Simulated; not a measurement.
## The substitutional impurity Se_P in BP (F-43m) at charge −1

One charge state (−1) of a substitutional impurity in BP (F-43m), run in a cell of 54 host atoms with 1 P taken out and 1 Se put in.

Main program and level: unnamed code; plane-wave PAW DFT, r2SCAN; relaxation and single points of a defect supercell at fixed charge in a uniform background.

## Step 1: Set-up

The cell holds 54 atoms: 27 B, 26 P and 1 Se. Its edges and angles: a = 9.623 Å, b = 9.623 Å, c = 9.623 Å, α = 60.0°, β = 60.0°, γ = 60.0°. It derives from BP (space group F-43m). Nearest the centre at fractional (0.250, 0.583, 0.583): Se10 at 0.00 Å, B35 at 1.96 Å, B29 at 1.96 Å, B17 at 1.96 Å, B33 at 1.96 Å, P28 at 3.21 Å, P14 at 3.21 Å, P6 at 3.21 Å. The cell carries charge −1.

Structure file:

```xyz
54
Lattice="0.0000 6.8046 6.8046 6.8046 0.0000 6.8046 6.8046 6.8046 0.0000" Properties=species:S:1:pos:R:3 pbc="T T T"
B     0.0000    0.0000    0.0000
P     3.4023    3.4023    3.4023
B     2.2682    2.2682    0.0000
P     5.6705    5.6705    3.4023
B     4.5364    4.5364    0.0000
P     7.9386    7.9386    3.4023
B     2.2682    0.0000    2.2682
P     5.6705    3.4023    5.6705
B     4.5364    2.2682    2.2682
Se    7.9386    5.6705    5.6705
B     6.8046    4.5364    2.2682
P    10.2068    7.9386    5.6705
B     4.5364    0.0000    4.5364
P     7.9386    3.4023    7.9386
B     6.8046    2.2682    4.5364
P    10.2068    5.6705    7.9386
B     9.0727    4.5364    4.5364
P    12.4750    7.9386    7.9386
B     0.0000    2.2682    2.2682
P     3.4023    5.6705    5.6705
B     2.2682    4.5364    2.2682
P     5.6705    7.9386    5.6705
B     4.5364    6.8046    2.2682
P     7.9386   10.2068    5.6705
B     2.2682    2.2682    4.5364
P     5.6705    5.6705    7.9386
B     4.5364    4.5364    4.5364
P     7.9386    7.9386    7.9386
B     6.8046    6.8046    4.5364
P    10.2068   10.2068    7.9386
B     4.5364    2.2682    6.8046
P     7.9386    5.6705   10.2068
B     6.8046    4.5364    6.8046
P    10.2068    7.9386   10.2068
B     9.0727    6.8046    6.8046
P    12.4750   10.2068   10.2068
B     0.0000    4.5364    4.5364
P     3.4023    7.9386    7.9386
B     2.2682    6.8046    4.5364
P     5.6705   10.2068    7.9386
B     4.5364    9.0727    4.5364
P     7.9386   12.4750    7.9386
B     2.2682    4.5364    6.8046
P     5.6705    7.9386   10.2068
B     4.5364    6.8046    6.8046
P     7.9386   10.2068   10.2068
B     6.8046    9.0727    6.8046
P    10.2068   12.4750   10.2068
B     4.5364    4.5364    9.0727
P     7.9386    7.9386   12.4750
B     6.8046    6.8046    9.0727
P    10.2068   10.2068   12.4750
B     9.0727    9.0727    9.0727
P    12.4750   12.4750   12.4750
```

The host's dielectric constants go in as inputs: 9.31 for the electrons alone, 9.42 with the ions, computed on the host (DFPT, PBEsol, on the r2SCAN cell), and a cell off the functional's own equilibrium shifts the ionic part.

The cell's shortest repeat is 9.6 Å.

The run is spin-polarised, with the moment locked to 2 μB.

## Step 2: Relaxing the atoms, r2SCAN

Each atom starts 0.05 Å or so off its site in a random direction: a symmetric start keeps its symmetry, and would miss off-centre moves and Jahn–Teller distortions. Forces are taken on a 2×2×2 shifted mesh. The cell holds 1 electron more than the neutral one, with a uniform background that keeps it neutral on the whole. The moment is locked at 2 μB to get this spin state; other moments, where tried, are runs of their own.

Contents of qm1_M2.relax/input.yaml:

```yaml
crystal:
  lattice:
    - [0.0, 2.26818541, 2.26818541]
    - [2.26818541, 0.0, 2.26818541]
    - [2.26818541, 2.26818541, 0.0]
  atoms:
    - { symbol: B, position: [0.0, 0.0, 0.0] }
    - { symbol: P, position: [0.75, 0.75, 0.75] }
  supercell: [3, 3, 3]
  defects: [{ substitution: { at: 9, symbol: Se } }]
total_charge: -1
basis:
  ecutwfc: 500
  xc_grid: 2
hamiltonian:
  xc: r2scan
  pseudopotentials: { kind: paw, paw: { folder: soft_1 } }
kpoints:
  mp_grid: { grid: [2, 2, 2], shift: [0.5, 0.5, 0.5] }
magnetization:
  spin_polarized: true
  initial_magnetization: 2
  spin_locking: { lock_magnetization: hard }
scf:
  occupations: { method: fixed }
  max_iter: 60
output:
  forces: true
  charged_corrections: { epsilon: 9.31, static_epsilon: 9.42 }
relax:
  f_tol: 0.02
  max_steps: 80
  random_displacement: { amplitude: 0.05, seed: 2107 }
checkpoint:
  write: "../qm1_M2.relax.run"
  compress: false
  write_wavefunctions: true
  write_every: 100000
```

On the command line:

```bash
$ dft run input.yaml --threads 4 --pin off --max-ram 7536MiB --backend cpu --events-out ev --progress --plain --runs-dir out
```

Numbers of over 12 decimals in the logs are rounded to 6 here.

Output:

```text
[... repeated set-up lines and file paths are left out, and long positions are rounded to six places ...]
Warning: This run holds its total moment fixed (magnetization.spin_locking.lock_magnetization: hard) and mixes its density by anderson or broyden (scf.mixing.algorithm, typed or taken by auto). [...]
Engine: dft, aarch64-unknown-linux-gnu
Pseudopotentials: kind: paw
Pseudopotential: B, paw, valence charge 3, recommended cutoff 500 eV (meta_gga), soft_1/B.paw
Pseudopotential: P, paw, valence charge 5, recommended cutoff 500 eV (meta_gga), soft_1/P.paw
Pseudopotential: Se, paw, valence charge 16, recommended cutoff 500 eV (meta_gga), soft_1/Se.paw
Functional definition: r2SCAN
  parameter k0 = 0.174
  parameter k1 = 0.065
  parameter a1 = 4.9479
  exchange = r2scan_x(k0 = k0, k1 = k1, a1 = a1)
  correlation = r2scan_c
Crystal: 54 atoms, lattice volume = 630.129 Å³
Basis set: ecut = 500 eV, 16049 PW (Γ), exchange–correlation on 144×144×144 points (8 copies of the dense FFT grid, shifted against one another)
Bands: 169, of which v1, the nominal top of the filled ones, is band 114 counted from 1 (113 counted from 0)
Symmetry: 1 space group operations
k-points: 4 of 8 (time reversal used)
Non-local potential: B, projectors of the file, l = 0: 2, l = 1: 2, l = 2: 1
Non-local potential: P, projectors of the file, l = 0: 2, l = 1: 2, l = 2: 1
Non-local potential: Se, projectors of the file, l = 0: 2, l = 1: 2, l = 2: 3, l = 3: 1
PAW form: soft (Blöchl's): semilocal exchange-correlation on the pseudo side does not see the compensation charge
PAW frozen core: B, regenerated for the run's functional (the file was generated under x = pbe(κ = 0.804, μ = 0.219515), c = pbe(β = 0.066725))
PAW frozen core: P, regenerated for the run's functional (the file was generated under x = pbe(κ = 0.804, μ = 0.219515), c = pbe(β = 0.066725))
PAW frozen core: Se, regenerated for the run's functional (the file was generated under x = pbe(κ = 0.804, μ = 0.219515), c = pbe(β = 0.066725))
PAW one-centre angular grid: B, 302 points (default); XC on 223 of its mesh's 2233 points in the sphere
PAW one-centre angular grid: P, 302 points (default); XC on 160 Gauss nodes
PAW one-centre angular grid: Se, 590 points (default); XC on 160 Gauss nodes
Initial density: superposition of atomic densities (chi_scale 0.1, normalization cell, long waves kept (reshape's long-wave potential 0.22 eV rms))
Starting moments: Σ|m| = 2 μB on 54 of 54 sites
Initial wavefunctions: pseudopotential atomic-orbital guess
Functional: x = r2scan, c = r2scan; τ floored in thin density (d = 2e-4 eV/Å³)
SCF iter   1: F=—  HF=-29467.403105 eV  |F-HF|=—  |Δ(HF+E_count)|=         —  Δρ=4.39e-2 (↑4.31e-2 ↓4.39e-2)  dr2=6.36e1  dr2_τ=1.46e0  dr2_m=7.06e-3  M=2.000 μB ∫|m|=2.000 μB  β_m=1.20  ethr=3.10e-3  ⟨swp⟩=5.8  Hψ=4754  notcnv=0  defer=406
preconditioner: auto → Resta (q_TF=auto, 2.303 Å⁻¹)  ε∞=4.5  [insulator: Δε(μ)=0.030 eV  Ē_g=11.682 eV  n_scr=136 (ndim 8)  ℏωp=21.8 eV  f_vac=0.000  ε∞_Penn≈4.5]
spin=Collinear: Resta preconditioning applied to the charge; magnetization (m = ρ↑ − ρ↓) channel mixes plain (no charge-response kernel on spin).
SCF iter   2: F=—  HF=-29458.521673 eV  |F-HF|=—  |Δ(HF+E_count)|=    8.88e0  Δρ=3.00e-2 (↑2.98e-2 ↓3.00e-2)  dr2=2.75e1  dr2_τ=4.66e-2  dr2_m=5.82e-4  M=2.000 μB ∫|m|=2.003 μB  β_m=1.20  ethr=3.10e-3  ⟨swp⟩=3.0  Hψ=2376  notcnv=0  defer=408  κ⁻¹=1.0e0(r=1)
SCF iter   3: F=—  HF=-29453.659739 eV  |F-HF|=—  |Δ(HF+E_count)|=    4.86e0  Δρ=1.06e-2 (↑1.06e-2 ↓1.05e-2)  dr2=2.61e0  dr2_τ=1.01e-2  dr2_m=2.91e-3  M=2.000 μB ∫|m|=2.016 μB  β_m=1.20  ethr=3.10e-3  ⟨swp⟩=5.2  Hψ=2039  notcnv=0  defer=409  κ⁻¹=5.0e-2(r=2)
SCF iter   4: F=—  HF=-29453.540909 eV  |F-HF|=—  |Δ(HF+E_count)|=   1.19e-1  Δρ=5.94e-3 (↑5.90e-3 ↓5.94e-3)  dr2=9.85e-1  dr2_τ=2.76e-3  dr2_m=1.68e-4  M=2.000 μB ∫|m|=2.017 μB  β_m=1.20  ethr=1.15e-3  ⟨swp⟩=2.8  Hψ=1943  notcnv=0  defer=406  κ⁻¹=5.5e-3(r=3)
SCF iter   5: F=—  HF=-29453.526442 eV  |F-HF|=—  |Δ(HF+E_count)|=   1.45e-2  Δρ=1.60e-3 (↑1.60e-3 ↓1.49e-3)  dr2=1.51e-1  dr2_τ=8.45e-4  dr2_m=1.28e-3  M=2.000 μB ∫|m|=2.023 μB  β_m=1.20  ethr=4.32e-4  ⟨swp⟩=4.0  Hψ=1953  notcnv=0  defer=424  κ⁻¹=4.9e-4(r=4)
SCF iter   6: F=—  HF=-29453.496510 eV  |F-HF|=—  |Δ(HF+E_count)|=   2.99e-2  Δρ=8.95e-4 (↑8.95e-4 ↓8.76e-4)  dr2=2.32e-2  dr2_τ=1.86e-4  dr2_m=7.14e-5  M=2.000 μB ∫|m|=2.018 μB  β_m=1.20  ethr=6.63e-5  ⟨swp⟩=3.8  Hψ=1926  notcnv=0  defer=424  κ⁻¹=1.3e-4(r=5)
SCF iter   7: F=—  HF=-29453.497114 eV  |F-HF|=—  |Δ(HF+E_count)|=   6.04e-4  Δρ=3.80e-4 (↑3.56e-4 ↓3.80e-4)  dr2=2.63e-3  dr2_τ=4.08e-5  dr2_m=6.15e-5  M=2.000 μB ∫|m|=2.015 μB  β_m=1.20  ethr=1.02e-5  ⟨swp⟩=4.0  Hψ=1937  notcnv=0  defer=424  κ⁻¹=2.8e-5(r=6)
SCF iter   8: F=—  HF=-29453.497605 eV  |F-HF|=—  |Δ(HF+E_count)|=   4.91e-4  Δρ=2.44e-4 (↑2.44e-4 ↓2.28e-4)  dr2=9.18e-4  dr2_τ=1.24e-5  dr2_m=1.06e-5  M=2.000 μB ∫|m|=2.016 μB  β_m=1.20  ethr=1.15e-6  ⟨swp⟩=2.0  Hψ=2248  notcnv=0  defer=424  κ⁻¹=1.1e-5(r=7)
SCF iter   9: F=—  HF=-29453.497862 eV  |F-HF|=—  |Δ(HF+E_count)|=   2.58e-4  Δρ=9.21e-5 (↑8.59e-5 ↓9.21e-5)  dr2=9.95e-5  dr2_τ=1.22e-6  dr2_m=2.11e-6  M=2.000 μB ∫|m|=2.017 μB  β_m=1.20  ethr=4.03e-7  ⟨swp⟩=2.1  Hψ=1899  notcnv=0  defer=424  κ⁻¹=2.0e-6(r=8)
SCF iter  10: F=—  HF=-29453.497932 eV  |F-HF|=—  |Δ(HF+E_count)|=   7.01e-5  Δρ=3.24e-5 (↑3.24e-5 ↓3.21e-5)  dr2=2.77e-5  dr2_τ=1.38e-7  dr2_m=4.13e-7  M=2.000 μB ∫|m|=2.017 μB  β_m=1.20  ethr=4.36e-8  ⟨swp⟩=2.5  Hψ=1890  notcnv=0  defer=424  κ⁻¹=6.2e-7(r=8)
SCF iter  11: F=—  HF=-29453.497934 eV  |F-HF|=—  |Δ(HF+E_count)|=   1.30e-6  Δρ=1.17e-5 (↑1.17e-5 ↓1.15e-5)  dr2=3.67e-6  dr2_τ=2.47e-8  dr2_m=1.42e-7  M=2.000 μB ∫|m|=2.016 μB  β_m=1.20  ethr=4.39e-9  ⟨swp⟩=4.8  Hψ=3936  notcnv=0  κ⁻¹=1.8e-6(r=8)
SCF iter  12: F=-29453.497933 eV  HF=-29453.497934 eV  |F-HF|=4.10e-7  |Δ(HF+E_count)|=   8.08e-8  Δρ=4.55e-6 (↑4.05e-6 ↓4.55e-6)  dr2=3.84e-7  dr2_τ=6.18e-9  dr2_m=1.92e-8  M=2.000 μB ∫|m|=2.017 μB  ethr=1.61e-9  ⟨swp⟩=3.9  Hψ=3191  notcnv=0
SCF 1 converged in 12 iterations: F = -29453.497933 eV  dr2 = 3.84e-7
  greatest PAW one-centre occupation: 1.000 electrons in one spin orbital (limit 2), on the Se atom at site 9 (counted from 0), in its partial waves of l = 2
relax step   1: F+E_penalty+E_count = -29453.49793332 eV  Δ(F+E_penalty+E_count) = +0.000e0 eV  max|allowed force component| = 2.024e0 eV/Å  Δτ_max = 0.0000 Å  (12 SCF iters, dr2 threshold 1.00e-5 eV, accepted)
[... the SCF cycles and remarks between the steps are left out from here to the last step ...]
[...]
SCF iter   2: F=—  HF=-29455.398679 eV  |F-HF|=—  |Δ(HF+E_count)|=   1.21e-5  Δρ=4.72e-5 (↑4.72e-5 ↓4.67e-5)  dr2=5.82e-5  dr2_τ=7.53e-8  dr2_m=1.15e-7  M=2.000 μB ∫|m|=2.024 μB  β_m=1.20  ethr=5.50e-8  ⟨swp⟩=2.8  Hψ=2169  notcnv=0  defer=423  κ⁻¹=1.0e0(r=1)
SCF iter   3: F=—  HF=-29455.398462 eV  |F-HF|=—  |Δ(HF+E_count)|=   2.17e-4  Δρ=1.99e-5 (↑1.99e-5 ↓1.99e-5)  dr2=8.66e-6  dr2_τ=1.66e-8  dr2_m=2.50e-8  M=2.000 μB ∫|m|=2.024 μB  β_m=1.20  ethr=2.55e-8  ⟨swp⟩=2.0  Hψ=1788  notcnv=0  defer=412  κ⁻¹=1.5e-1(r=2)
SCF iter   4: F=—  HF=-29455.398462 eV  |F-HF|=—  |Δ(HF+E_count)|=   6.03e-7  Δρ=8.68e-6 (↑8.16e-6 ↓8.68e-6)  dr2=1.72e-6  dr2_τ=3.00e-9  dr2_m=1.13e-8  M=2.000 μB ∫|m|=2.024 μB  β_m=1.20  ethr=3.80e-9  ⟨swp⟩=2.2  Hψ=1876  notcnv=0  defer=412  κ⁻¹=9.1e-3(r=3)
SCF iter   5: F=—  HF=-29455.398462 eV  |F-HF|=—  |Δ(HF+E_count)|=   1.95e-7  Δρ=3.40e-6 (↑2.74e-6 ↓3.40e-6)  dr2=1.50e-7  dr2_τ=5.82e-10  dr2_m=7.53e-9  M=2.000 μB ∫|m|=2.024 μB  β_m=1.20  ethr=7.53e-10  ⟨swp⟩=2.5  Hψ=1846  notcnv=0  defer=413  κ⁻¹=1.5e-3(r=4)
SCF iter   6: F=—  HF=-29455.398462 eV  |F-HF|=—  |Δ(HF+E_count)|=   6.52e-8  Δρ=1.81e-6 (↑1.81e-6 ↓1.55e-6)  dr2=4.91e-8  dr2_τ=1.59e-10  dr2_m=9.94e-10  M=2.000 μB ∫|m|=2.024 μB  β_m=1.20  ethr=4.39e-11  ⟨swp⟩=4.4  Hψ=3608  notcnv=0  κ⁻¹=5.6e-4(r=5)
SCF iter   7: F=-29455.398462 eV  HF=-29455.398462 eV  |F-HF|=1.53e-9  |Δ(HF+E_count)|=   1.07e-8  Δρ=8.51e-7 (↑7.87e-7 ↓8.51e-7)  dr2=1.32e-8  dr2_τ=4.64e-11  dr2_m=1.47e-10  M=2.000 μB ∫|m|=2.024 μB  ethr=2.15e-11  ⟨swp⟩=3.9  Hψ=3218  notcnv=0
SCF 5 converged in 7 iterations: F = -29455.398462 eV  dr2 = 1.32e-8
relax step   5: F+E_penalty+E_count = -29455.39846201 eV  Δ(F+E_penalty+E_count) = -1.858e-4 eV  max|allowed force component| = 6.605e-3 eV/Å  Δτ_max = 0.0032 Å  (7 SCF iters, accepted)
NSCF: frozen V_eff on 4 k-points
the band table was solved once a step of the walk had ended and its energy, with any forces and stress, was formed, with the checks that follow a solve (8019 applications of the Hamiltonian). They found nothing against the state; [...]
iter 1 solved again at ethr=5.77e-12 eV; its pass at ethr=3.10e-3 eV (dr2=1.31e-8 eV) is discarded
SCF iter   1: F=—  HF=-29455.398462 eV  |F-HF|=—  |Δ(HF+E_count)|=         —  Δρ=8.50e-7 (↑7.87e-7 ↓8.50e-7)  dr2=1.31e-8  dr2_τ=4.63e-11  dr2_m=1.47e-10  M=2.000 μB ∫|m|=2.024 μB  β_m=1.20  ethr=5.77e-12  ⟨swp⟩=1.0  Hψ=3776  notcnv=0
SCF iter   2: F=-29455.398462 eV  HF=-29455.398462 eV  |F-HF|=1.79e-9  |Δ(HF+E_count)|=   1.66e-9  Δρ=6.06e-7 (↑6.06e-7 ↓5.92e-7)  dr2=7.12e-9  dr2_τ=2.45e-11  dr2_m=1.50e-11  M=2.000 μB ∫|m|=2.024 μB  ethr=5.77e-12  ⟨swp⟩=2.5  Hψ=2306  notcnv=0
SCF 6 converged in 2 iterations: F = -29455.398462 eV  dr2 = 7.12e-9
NSCF: frozen V_eff on 4 k-points
the band table was solved once a step of the walk had ended and its energy, with any forces and stress, was formed, with the checks that follow a solve (4955 applications of the Hamiltonian). They found nothing against the state; [...]
SCF converged after 2 iterations
Stability not checked: this state was not tested for a lower state beside it, because the mixer in use, unlike msr1, does not test its closes by its own steps (another_mixer; see scf.mixing.algorithm and scf.lower_state_search)
Magnetization: 2.0000 μB (115.0000 up, 113.0000 down)
Absolute magnetization: 2.0225 μB (∫|ρ↑−ρ↓|, with the PAW one-centre terms)
Spin contamination: 0.0020 ħ² per cell (⟨S²⟩ above its minimum at these occupations)
Per-site moments (μB) at R_I (Å): [(0.00783978, 0.808925), (0.00827642, 0.809307), (0.0090244, 0.808632), [... 51 left out ...]
Free energy (F): -29455.398462 eV
Harris-Foulkes:  -29455.398462 eV  (|F-HF|=1.79e-9)
Internal energy: -29455.398462 eV  (E = F + TS)
E sigma→0 (E₀):  -29455.398462 eV
Fermi energy:    11.312067 (↑ 11.598810, ↓ 9.093397) eV
--- Per-component energies (eV) ---
  E_band       = 139.041526
  E_kinetic    = 3324.368864
  E_local      = -4903.883584  (includes V_loc(G=0)·N_el)
  E_nonlocal   = 667.609398
  E_hartree    = 2188.508276
  E_xc         = -2766.356137
  E_vxc        = -2993.562780  (∫ρ·V_xc dr)
  E_paw        = -19008.316147  (= ΣΔE_a)
  E_vpaw       = -469.041777  (= ΣTr[D̂ρ^β])
  E_aug_tail   = 0.000006  (compensation charges beyond the density's cutoff)
  E_vtau       = 136.534855  (kinetic-family band-sum trace: ∫τ·v_τ [+ j·A + Jᵃ·Aᵃ] dr)
  E_ewald      = -8952.704540
  E_core_change = -4.624598  (= ΣΔE_core)
  E_smearing   = -0.000000  (= −TS)
  E_closure    = 0.000000  (closes the sum)
  E_deformation_potential = -16.371314  (in the stress; not in F)
  Σ components = -29455.398462   (vs F -29455.398462, Δ=0.00e0)
--- Forces (eV/Å), atoms counted from 1 ---
  atom   1  B     -0.00140929    -0.00200796     0.00215277
  atom   2  P      0.00179124     0.00014937    -0.00001814
  [... 5 atoms left out ...]
  atom   8  P     -0.00515168     0.00031150     0.00112684
  [... 1 atom left out ...]
  atom  10  Se     0.00110676    -0.00144521    -0.00071144
  [... 3 atoms left out ...]
  atom  14  P     -0.00081517     0.00199146     0.00052715
  [... 1 atom left out ...]
  atom  16  P     -0.00219591     0.00271523    -0.00083084
  atom  17  B     -0.00499364     0.00148875     0.00660649
  [... 4 atoms left out ...]
  atom  22  P      0.00112907    -0.00097698     0.00124069
  [... 3 atoms left out ...]
  atom  26  P     -0.00109052     0.00050046     0.00023456
  [... 2 atoms left out ...]
  atom  29  B     -0.00576535    -0.00002521     0.00033946
  [... 3 atoms left out ...]
  atom  33  B      0.00480847     0.00092744    -0.00363886
  [... 1 atom left out ...]
  atom  35  B      0.00235963    -0.00263014     0.00431762
  [... 19 atoms left out ...]
  max |Σ_I F_I| component: 5.48e-3 eV/Å
--- Charged-cell corrections in eV (Makov–Payne, q = -1.000 e, ε = 9.420) ---
  F (periodic)     = -29455.398462  (uncorrected; the corrections below are reported, never added to it)
  E_corr1          = +0.257494  (monopole, q²α_M/2εL)
  F Makov-Payne    = -29455.140968  (F + E_corr1; no measured alignment; for a localised charge, not one spread in a band: unchecked)
  no potential alignment in this run, which stands beside a crystal: run the host's input off dft write-host-input, and read the two finished runs by dft place-levels (neither reads a slab, a wire or a sheet, whose cell leaves a vacuum)
--- Band table (eV; the first three rows and the last of 8) ---
  k-point 0 ↑: bands = ["-40.6374", "-40.6365", "-40.6357", "-40.6257", [... 161 left out ...] "15.8216", "15.8247", "16.7864", "16.8096"]
  k-point 1 ↑: bands = ["-40.6374", "-40.6365", "-40.6357", "-40.6257", [... 161 left out ...] "15.7530", "15.8577", "15.9311", "15.9723"]
  [... further k-points left out ...]
--- Relaxed structure (5 steps of the walk, 5 accepted, 0 SCFs on fresh bases) ---
  F+E_penalty+E_count = -29455.39846201 eV   max|allowed force component| = 6.605e-3 eV/Å
  atoms:
    - { symbol: B, position: [-0.000396, 0.000445, 0.000849] }
    - { symbol: P, position: [0.249443, 0.250583, 0.250657] }
    [... 5 atoms left out ...]
    - { symbol: P, position: [0.249106, 0.583409, 0.249588] }
    [... 1 atom left out ...]
    - { symbol: Se, position: [0.248675, 0.583424, 0.583903] }
    [... 3 atoms left out ...]
    - { symbol: P, position: [0.249440, 0.918572, 0.249371] }
    [... 1 atom left out ...]
    - { symbol: P, position: [0.249356, 0.919042, 0.583767] }
    - { symbol: B, position: [-0.015896, 0.672094, 0.672244] }
    [... 4 atoms left out ...]
    - { symbol: P, position: [0.584493, 0.249158, 0.583743] }
    [... 3 atoms left out ...]
    - { symbol: P, position: [0.584516, 0.583539, 0.249420] }
    [... 2 atoms left out ...]
    - { symbol: B, position: [0.337890, 0.318236, 0.672315] }
    [... 3 atoms left out ...]
    - { symbol: B, position: [0.338104, 0.672079, 0.318141] }
    [... 1 atom left out ...]
    - { symbol: B, position: [0.339486, 0.673480, 0.673714] }
    [... 19 atoms left out ...]
```

Wall time 5.1 min (4 threads of Arm Neoverse V2, shared host); peak memory 3.7 GiB.

Relaxation path:

```tsv
step	energy less that of the first step (eV)	largest force component (eV/Å)
1	0.0000	2.0243
2	-1.4302	1.2369
3	-1.8969	0.1042
4	-1.9003	0.0228
5	-1.9005	0.0066
```

The atoms that moved most (Å, from the sites as typed, ahead of the random displacement, the mean shift of all atoms taken out):

```tsv
atom	dx	dy	dz	length
B35	0.087	0.088	0.088	0.152
B33	-0.074	-0.073	0.069	0.125
B29	-0.072	0.068	-0.072	0.122
B17	0.067	-0.072	-0.071	0.122
P12	0.011	0.012	-0.004	0.017
P16	0.012	-0.003	0.012	0.017
P28	-0.002	0.011	0.012	0.016
P8	-0.010	-0.011	-0.006	0.016
```

The largest force component ends at 0.0066 eV/Å, within the tolerance of 0.02 eV/Å. The energy fell by 1.90 eV, counted from the randomly displaced start.

Neighbours of Se10 at the end:

```tsv
atom	distance (Å)
B17	2.079
B29	2.084
B33	2.088
B35	2.127
P46	3.212
P4	3.214
P8	3.215
P48	3.216
P52	3.218
P6	3.219
P14	3.222
P22	3.224
P26	3.225
P12	3.231
P16	3.232
P28	3.235
```

[end of part 1 of 2]

[Logs are printed without paths, hosts, clocks, repeated set-up lines and the standing remarks that a program may print on its own settings, such as how far it seeks lower states.]

[Hosts, paths, dates, database ids (printed as entryN), source tags and the programs' standing remarks are cut or masked in the printed files.]

[A defect's name tells the site on which it was built; relaxed atoms can leave that site.]

[For some hosts the program warned that the k-mesh of the response run may be too coarse for force constants and the static dielectric constant; such warnings are not shown here.]
